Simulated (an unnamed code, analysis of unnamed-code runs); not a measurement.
## Does Cl_Te go to the (111) surface of K2Te?

How does the energy of Cl_Te change with depth under the (111) face of K2Te? Model: a cell of 36 host atoms with 1 Te taken out and 1 Cl put in, a symmetric slab with vacuum.

Calculated with the unnamed code; plane-wave PAW DFT, PBE and LDA; a slab with vacuum, neutral defects.

This is a report of a sequence of runs, with most program output left out.

### 1. The structure

The cell holds 36 atoms: 24 K, 11 Te and 1 Cl. Its edges and angles: a = 11.572 Å, b = 11.572 Å, c = 25.000 Å, α = 90.0°, β = 90.0°, γ = 60.0°. It derives from K2Te (space group Fm-3m), repeated 2×2×1. Vacuum lies along c. Nearest the centre at fractional (0.499, 0.501, 0.692): Cl34 at 0.00 Å, K3 at 3.51 Å, K12 at 3.52 Å, K21 at 3.52 Å, K32 at 3.56 Å, K23 at 3.56 Å, K14 at 3.57 Å, K29 at 3.59 Å.

Structure file:

```xyz
36
Lattice="11.5716 0.0000 0.0000 5.7858 10.0213 0.0000 0.0000 0.0000 25.0000" Properties=species:S:1:pos:R:3
K     2.8936    1.6844    8.9403
K     0.0016    0.0088   13.7120
K     5.7917    3.3497   18.4059
K     5.7849    3.3489   11.2876
K     2.8968    1.6813   16.0628
K     0.0026    0.0083    6.6042
Te   -0.0003    0.0124   17.3016
Te    5.7874    3.3503    7.6943
Te    2.8930    1.6818   12.5012
K     5.7844    6.6868    8.9432
K     2.8910    5.0221   13.7148
K     8.6769    8.3648   18.3967
K     8.6772    8.3610   11.2906
K     5.7826    6.6896   16.0628
K     2.8923    5.0193    6.5947
Te    2.8960    5.0205   17.3099
Te    8.6790    8.3612    7.7017
Te    5.7843    6.6890   12.5029
K     8.6814    1.6794    8.9397
K     5.7849    0.0101   13.7136
K    11.5740    3.3526   18.4010
K    11.5698    3.3514   11.2910
K     8.6796    1.6832   16.0585
K     5.7879    0.0067    6.6071
Te    5.7884    0.0095   17.3048
Te   11.5716    3.3505    7.6950
Te    8.6780    1.6814   12.4999
K    11.5719    6.6876    8.9416
K     8.6758    5.0220   13.7142
K    14.4663    8.3657   18.4048
K    14.4647    8.3624   11.2904
K    11.5741    6.6882   16.0640
K     8.6780    5.0239    6.5978
Cl    8.6784    5.0222   17.3059
Te   14.4658    8.3579    7.7003
Te   11.5699    6.6915   12.5035
```

The cell's shortest repeat is 11.6 Å.

### 2. The clean slab

The slab is cut stoichiometric, symmetric and without a dipole, at the in-plane lattice of the database's bulk structure, and all its atoms relax. Miller indices refer to pymatgen's conventional standard cell, whose axes can be ordered otherwise than in the space-group symbol.

File slab/input.yaml:

```yaml
crystal:
  lattice:
    - [5.785814, 0.0, 0.0]
    - [2.892907, 5.010662, 0.0]
    - [0.0, 0.0, 25.0]
  atoms:
    - { symbol: K, position: [0.3333333, 0.3333333, 0.3582771] }
    - { symbol: K, position: [0.0, 0.0, 0.547241] }
    - { symbol: K, position: [0.6666667, 0.6666667, 0.7362048] }
    - { symbol: K, position: [0.6666667, 0.6666667, 0.452759] }
    - { symbol: K, position: [0.3333333, 0.3333333, 0.6417229] }
    - { symbol: K, position: [0.0, 0.0, 0.2637952] }
    - { symbol: Te, position: [0.0, 0.0, 0.6889639] }
    - { symbol: Te, position: [0.6666667, 0.6666667, 0.3110361] }
    - { symbol: Te, position: [0.3333333, 0.3333333, 0.5] }
basis:
  ecutwfc: 420
  xc_grid: 2
hamiltonian:
  xc: pbe
kpoints:
  mp_grid: { grid: [4, 4, 1] }
scf:
  occupations: { method: fermi_dirac, width: 0.01 }
  max_iter: 80
relax:
  f_tol: 0.01
  max_steps: 100
  random_displacement: { amplitude: 0.03, seed: 4524 }
output:
  forces: true
  eigenvalues: true
```

Command:

```sh
> dft run input.yaml --threads 4 --pin off --max-ram 18841MiB --backend cpu --events-out ev --progress --plain --runs-dir out
```

Run time: 37 s. Hardware: 4 threads of Arm Neoverse V2, shared host; peak memory 1.4 GiB; 2.4 min of CPU time.

Relaxation path:

```csv
step,energy less that of the first step (eV),largest force component (eV/Å)
1,0.0000,0.2289
2,-0.0253,0.0419
3,-0.0281,0.0120
4,-0.0282,0.0008
```

The atoms that moved most (Å, from the sites as typed, ahead of the random displacement, the mean shift of all atoms taken out):

```csv
atom,dx,dy,dz,length
Te8,-0.001,-0.002,-0.078,0.078
Te7,0.001,0.002,0.078,0.078
K4,0.000,0.000,-0.030,0.030
K2,0.000,0.001,0.030,0.030
K5,0.001,0.002,0.016,0.016
K1,-0.001,-0.002,-0.016,0.016
K6,-0.001,-0.003,0.007,0.007
K3,0.001,0.003,-0.007,0.007
```

With the common shift taken out, atoms move by up to 0.08 Å from the bulk-cut sites, and by up to 0.08 Å along the normal.

On a dense mesh the slab's energy differs by under 1 meV an atom, so the sampling is kept; the layers are compared at one sampling, where most of this error should cancel, which was not tested.

### 3. Does the supercell reconstruct?

The clean supercell is relaxed from displaced atoms, since a reconstruction that only the larger cell allows would otherwise be counted to the defect.

File pristine.relax/input.yaml:

```yaml
crystal:
  lattice:
    - [11.571628, 0.0, 0.0]
    - [5.785814, 10.021324, 0.0]
    - [0.0, 0.0, 25.0]
  atoms:
    - { symbol: K, position: [0.16621248, 0.16747151, 0.35770282] }
    - { symbol: K, position: [-0.0004976, 0.00107466, 0.54850602] }
    - { symbol: K, position: [0.33284073, 0.33461319, 0.7360069] }
    - { symbol: K, position: [0.33284541, 0.33430397, 0.45161232] }
[... 26 atom lines left out ...]
    - { symbol: K, position: [0.83284541, 0.83430397, 0.45161232] }
    - { symbol: K, position: [0.66617384, 0.66789956, 0.64244069] }
    - { symbol: K, position: [0.49957477, 0.50073399, 0.26413344] }
    - { symbol: Te, position: [0.49950052, 0.50125092, 0.69213435] }
    - { symbol: Te, position: [0.83288699, 0.83410432, 0.30799787] }
    - { symbol: Te, position: [0.66619042, 0.66768904, 0.50006853] }
basis:
  ecutwfc: 420
  xc_grid: 2
hamiltonian:
  xc: pbe
kpoints:
  mp_grid: { grid: [2, 2, 1] }
scf:
  occupations: { method: fermi_dirac, width: 0.01 }
  max_iter: 100
output:
  forces: true
relax:
  f_tol: 0.015
  max_steps: 80
  random_displacement: { amplitude: 0.05, seed: 4533 }
```

Run time: 2 min. Hardware: 4 threads; peak memory 11 GiB; 7.6 min of CPU time.

Atoms end at most 0.01 Å from the small cell's positions, so the small cell's structure is at least a local minimum.

### 4. The defect, layer by layer

Each layer's defect is relaxed from random displacements. Layer 1 is shown in full.

File layer1_M1.relax/input.yaml:

```yaml
crystal:
  lattice:
    - [11.571628, 0.0, 0.0]
    - [5.785814, 10.021324, 0.0]
    - [0.0, 0.0, 25.0]
  atoms:
    - { symbol: K, position: [0.16602074, 0.16808026, 0.357613] }
    - { symbol: K, position: [-0.00030504, 0.0008824, 0.54847955] }
    - { symbol: K, position: [0.33337715, 0.3342548, 0.73623499] }
    - { symbol: K, position: [0.33283286, 0.3341794, 0.45150512] }
    - { symbol: K, position: [0.16645255, 0.16777051, 0.64251107] }
    - { symbol: K, position: [-0.000191, 0.00082375, 0.26416852] }
    - { symbol: Te, position: [-0.00064473, 0.00123528, 0.69206432] }
    - { symbol: Te, position: [0.33298301, 0.3343158, 0.30777201] }
[... 24 atom lines left out ...]
    - { symbol: K, position: [0.49928082, 0.50131882, 0.26391361] }
    - { symbol: Cl, position: [0.49939484, 0.50115167, 0.69223493] }
    - { symbol: Te, position: [0.83310777, 0.83400657, 0.30801368] }
    - { symbol: Te, position: [0.66598563, 0.66772563, 0.50014181] }
basis:
  ecutwfc: 420
  xc_grid: 2
hamiltonian:
  xc: pbe
kpoints:
  mp_grid: { grid: [2, 2, 1] }
magnetization:
  spin_polarized: true
  initial_magnetization: 1
  spin_locking: { lock_magnetization: hard }
scf:
  occupations: { method: fermi_dirac, width: 0.01 }
  max_iter: 80
output:
  forces: true
relax:
  f_tol: 0.03
  max_steps: 90
  random_displacement: { amplitude: 0.05, seed: 4525 }
```

Elapsed: 18 min, on 4 threads; peak memory 12 GiB.

Relaxation path:

```csv
step,energy less that of the first step (eV),largest force component (eV/Å)
1,0.0000,0.2958
2,-0.1182,0.2685
3,-0.1855,0.2186
4,-0.2236,0.0997
5,-0.2343,0.0888
6,-0.2434,0.0240
7,-0.2434,0.0240
8,-0.2463,0.0099
9,-0.2466,0.0042
10,-0.2466,0.0011
11,-0.2466,0.0012
12,-0.2466,0.0021
13,-0.2481,0.0291
```

The atoms that moved most (Å, from the sites as typed, ahead of the random displacement, the mean shift of all atoms taken out):

```csv
atom,dx,dy,dz,length
Cl34,-0.100,-0.127,-0.684,0.703
K12,0.026,0.255,0.383,0.461
K21,0.119,-0.037,0.307,0.331
K29,-0.026,-0.027,-0.182,0.186
K32,-0.099,-0.040,0.067,0.126
K3,0.034,0.027,0.117,0.125
K30,-0.005,0.003,0.083,0.083
K14,0.055,0.023,0.020,0.063
```

Final coordinates:

```xyz
36
Lattice="11.5716 0.0000 0.0000 5.7858 10.0213 0.0000 0.0000 0.0000 25.0000" Properties=species:S:1:pos:R:3
K     2.8849    1.6742    8.9026
K     0.0033    0.0141   13.6994
K     5.8207    3.3790   18.5171
K     5.7631    3.3380   11.2640
K     2.8969    1.7026   16.0465
K    -0.0173   -0.0035    6.5910
Te    0.0277    0.0401   17.3105
Te    5.7827    3.3458    7.6816
Te    2.8861    1.6831   12.4911
K     5.7874    6.6779    8.9373
K     2.8839    5.0309   13.7193
K     8.6978    8.6222   18.7741
K     8.6706    8.3730   11.2727
K     5.8326    6.7142   16.0773
K     2.8832    5.0205    6.5797
Te    2.9067    5.0213   17.2954
Te    8.6733    8.3457    7.6920
Te    5.7665    6.7000   12.5081
K     8.6697    1.6846    8.9297
K     5.7825    0.0048   13.7152
K    11.6875    3.3175   18.7022
K    11.5749    3.3392   11.2675
K     8.7092    1.6984   16.0449
K     5.7830   -0.0043    6.5839
Te    5.7788    0.0409   17.2973
Te   11.5568    3.3498    7.6849
Te    8.6753    1.6557   12.4929
K    11.5483    6.6760    8.9472
K     8.6448    4.9969   13.5262
K    14.4561    8.3712   18.4822
K    14.4478    8.3514   11.2858
K    11.4697    6.6503   16.1253
K     8.6717    5.0143    6.5479
Cl    8.5727    4.8972   16.6161
Te   14.4499    8.3502    7.7169
Te   11.5551    6.6835   12.5352
```

Neighbours of Cl34 at the end:

```csv
atom,distance (Å)
K29,3.092
K23,3.252
K14,3.332
K32,3.422
K3,3.673
K21,4.068
K12,4.307
Te27,5.246
Te18,5.292
```

All relaxations:

```csv
layer,depth (Å),moment (μB),outcome,structures computed,largest displacement from the input (Å),time
1,1.10,1,converged,13,0.70,18 min
2,5.91,1,converged,7,0.31,10 min
```

The relaxation ends 6.9 meV an atom lower than the displaced start, with a largest force component of 0.029 eV/Å.

### 5. Energies and states

Single points on the relaxed structures give the energies, all at one sampling, and show where the defect's states lie.

File layer1_M1.point.pbe/input.yaml:

```yaml
crystal:
  lattice:
    - [11.571628, 0.0, 0.0]
    - [5.785814, 10.021324, 0.0]
    - [0.0, 0.0, 25.0]
  atoms:
    - { symbol: K, position: [0.165775, 0.16706199, 0.35610586] }
    - { symbol: K, position: [-0.00041807, 0.00140334, 0.54797545] }
    - { symbol: K, position: [0.33442724, 0.33718199, 0.74068359] }
[... 10 atom lines left out ...]
    - { symbol: K, position: [0.16904767, 0.66998964, 0.64309239] }
[... 6 atom lines left out ...]
    - { symbol: K, position: [0.8444968, 0.33103954, 0.74808765] }
[... 1 atom line left out ...]
    - { symbol: K, position: [0.66789096, 0.16948014, 0.64179749] }
[... 8 atom lines left out ...]
    - { symbol: K, position: [0.65938485, 0.66361075, 0.64501064] }
[... 1 atom line left out ...]
    - { symbol: Cl, position: [0.49649437, 0.48867939, 0.66464485] }
[... 1 atom line left out ...]
    - { symbol: Te, position: [0.66510849, 0.66692315, 0.50140707] }
basis:
  ecutwfc: 420
  xc_grid: 2
hamiltonian:
  xc: pbe
kpoints:
  mp_grid: { grid: [2, 2, 1] }
magnetization:
  spin_polarized: true
  initial_magnetization: 1
  spin_locking: { lock_magnetization: hard }
scf:
  occupations: { method: fermi_dirac, width: 0.01 }
  max_iter: 80
output:
  forces: true
  eigenvalues: true
  eigenstates: { localisation: true }
  populations: true
checkpoint:
  write: "../layer1_M1.point.pbe.run"
  compress: false
  write_wavefunctions: false
  write_every: 100000
```

It took 3.7 min on 4 threads; peak memory 13 GiB; 14 min of CPU time.

States next to the filling edge at the first k-point, on the run's own zero (eigenstates.tsv). The participation number counts the atoms that a state is spread over, of 36; bands count from 0.

```csv
spin,band,energy (eV),occupation,participation,largest share on,share
down,193,-0.247,1.00,4.5,Te17,0.27
down,194,-0.245,1.00,4.2,Te35,0.41
down,195,-0.244,1.00,4.0,Te35,0.45
down,196,-0.239,1.00,2.9,Te35,0.57
down,197,-0.227,1.00,5.6,Te8,0.36
down,198,-0.223,1.00,5.9,Te17,0.30
down,199,1.675,0.00,14.6,K12,0.13
down,200,2.092,0.00,16.8,K6,0.11
down,201,2.743,0.00,24.5,K12,0.07
down,202,2.896,0.00,28.6,K12,0.06
down,203,2.949,0.00,30.2,K13,0.05
up,194,-0.245,1.00,4.2,Te35,0.41
up,195,-0.244,1.00,4.0,Te35,0.45
up,196,-0.239,1.00,2.9,Te35,0.57
up,197,-0.229,1.00,5.3,Te8,0.37
up,198,-0.226,1.00,5.6,Te17,0.32
up,199,1.523,1.00,9.0,K12,0.19
up,200,2.040,0.00,17.2,K6,0.10
up,201,2.583,0.00,20.9,K12,0.10
up,202,2.872,0.00,21.3,K12,0.10
up,203,2.882,0.00,14.9,K3,0.15
up,204,2.894,0.00,13.1,K21,0.16
```

Löwdin populations of the atoms near the centre, and their excess over far atoms of the same element, which can also hold differences between inequivalent host sites (the log counts sites from 0):

```csv
atom,distance from the centre (Å),electrons,excess
Cl34,0.71,7.732,-
K32,3.44,8.344,-0.002
K3,3.51,8.414,0.068
K14,3.53,8.338,-0.007
K23,3.56,8.336,-0.009
K21,3.73,8.465,0.120
K29,3.78,8.335,-0.010
K12,3.89,8.478,0.133
```

The atoms' spheres hold 0.15 of the 1 μB, none over 0.03 μB.

Against the clean slab and Te (trigonal tellurium) and Cl (Cl2 molecule):

```csv
layer,depth (Å),total moment (μB),formation energy (eV),against the deepest layer (eV)
1,1.10,1,-0.20,-0.24
2,5.91,1,0.04,0.00
```

### 6. The same structures under LDA

LDA on the same structures tests whether the order of the layers belongs to the functional.

layer1_M1.point.lda/input.yaml, as its differences from layer1_M1.point.pbe/input.yaml of step 5:

```diff
@@ -25,3 +25,3 @@
 hamiltonian:
-  xc: pbe
+  xc: lda
 kpoints:
@@ -41,3 +41,3 @@
 checkpoint:
-  write: "../layer1_M1.point.pbe.run"
+  write: "../layer1_M1.point.lda.run"
   compress: false
```

It took 3.8 min on 4 threads; peak memory 12 GiB; 15 min of CPU time.

Against the clean slab and Te (trigonal tellurium) and Cl (Cl2 molecule):

```csv
layer,depth (Å),total moment (μB),formation energy (eV),against the deepest layer (eV)
1,1.10,1,-0.29,-0.09
2,5.91,1,-0.20,0.00
```

The highest layer obtained now stands −0.09 eV from the deepest, against −0.24 eV before.

### 7. Results

```
highest less deepest of the layers obtained (PBE) : -0.24 eV
layer of the lowest energy (PBE)                  : 1
highest less deepest of the layers obtained (LDA) : -0.09 eV
layer of the lowest energy (LDA)                  : 1
```

**Reading.** Under PBE Cl_Te is 0.24 eV lower in layer 1 than in layer 2, 5.9 Å down, so it segregates to the surface. At 600 K the Boltzmann factor between the best layer and the deepest is about 106 a site, entropy of vibration left out. The functionals give the same layer as lowest. In layer 2 the held moment leaves filled levels above empty ones of the other spin, so that state is a constrained one and its energy an upper bound. The clean slab's gap at this sampling is 2.08 eV. Limits: neutral states alone; one site a layer, which need not be the same crystallographic site in every layer, at most four layers; one defect on one side of the slab, 11.6 Å from its images and with no dipole correction; the deepest layer of so thin a slab is not yet bulk, and the thickness was not varied; the in-plane lattice is the database's, not relaxed here; no adsorbates, no temperature.

[Logs are printed without paths, hosts, clocks, repeated set-up lines and the standing remarks that a program may print on its own settings, such as how far it seeks lower states.]

[Hosts, paths, dates, database ids (printed as entryN), source tags and the programs' standing remarks are cut or masked in the printed files.]

[Maps of the electrostatic potential energy from the unnamed code leave out the sawtooth potential of an applied field or a dipole correction, so their vacuum need not be flat.]
